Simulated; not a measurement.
# Te (P3_121, 3 atoms in the cell): stress along the axis against strain, fitted and tested on a withheld row

The database entry behind the starting cell differs from later determinations by our own check (inner coordinate of an old entry), so it need not match the best structure at ambient conditions.

System: Te (P3_121, 3 atoms in the cell), 3 Te in the cell. From the study “Te (P3_121, 3 atoms in the cell) under uniaxial strain along c”.

Method: DFT PBEsol, scalar-relativistic, plane waves, PAW; PAW set soft_1. Settings shared by all rows: cutoff 420 eV. Spin-orbit coupling is left out, which can matter for the heavy elements here. The PAW files were made for PBE; the program adapts parts of them to the functional of the run, but their partial waves stay those of PBE, an approximation that was not tested in this session. Only the zone centre was solved, so an instability at another wavevector cannot show here.

Stress is positive in compression; energies are extrapolated to zero smearing, and E0 is that at rest; the edges not held and the atoms are relaxed in each cell; all runs use 12×12×8 k points and Methfessel-Paxton smearing of 0.2 eV.

Computed values, one withheld:

| strain (%) | stress along the axis (GPa) |
| --- | --- |
| -4 | 1.711 |
| -3 | 1.414 |
| -2 | 1.000 |
| -1 | 0.484 |
| 0 | 0.000 |
| 1 | ? |
| 2 | -1.185 |
| 3 | -1.807 |
| 4 | -2.461 |

Q: What stress along the axis should the row at strain = 1 % hold? Fit a suitable law to the other rows.

**Law.** Hooke's law makes the stress proportional to the strain at first, and higher-order elasticity bends the line, so a cubic is fitted; stress is positive in compression. In symbols, σ = c0 + c1 x + c2 x² + c3 x³, x in %, with stress along the axis in GPa.

**Fit.** Least squares on 8 rows gives c0 = -0.0095403, c1 = -0.55091, c2 = -0.022319 and c3 = 0.0017919.

| strain (%) | computed | fit | computed − fit |
| --- | --- | --- | --- |
| -4 | 1.711 | 1.7223 | -0.0113 |
| -3 | 1.414 | 1.3939 | 0.0201 |
| -2 | 1.000 | 0.9887 | 0.0113 |
| -1 | 0.484 | 0.5173 | -0.0333 |
| 0 | 0.000 | -0.0095 | 0.0095 |
| 2 | -1.185 | -1.1863 | 0.0013 |
| 3 | -1.807 | -1.8148 | 0.0078 |
| 4 | -2.461 | -2.4556 | -0.0054 |

The slope at zero strain gives a Young’s modulus of −100 c1 = 55.1 GPa along c.

**Prediction.** At strain = 1 % the law predicts -0.5810 GPa. The computed value is -0.578 GPa, 0.0030 above the prediction (0.5 % of it). The row lies between fitted rows, so this is an interpolation. The miss is smaller than the rms residual of the fit, 0.0156.

Wall times in the study that this comes from, which may hold more runs than are used here (PBEsol, Te, 3 atoms, cutoff 420 eV), all on 4 threads of Intel Xeon at 2.50GHz (Skylake/Cascade Lake), shared host:

| run | k-mesh | runs | wall time |
| --- | --- | --- | --- |
| cell relaxation | 9×9×6 | 1 | 58 s |
| cell relaxation | 12×12×8 | 10 | 41 s to 3.8 min each |
| DFPT phonons | 12×12×8 | 9 | 3.2 to 8.6 min each |

[Hosts, paths, dates, database ids (printed as entryN), source tags and the programs' standing remarks are cut or masked in the printed files.]
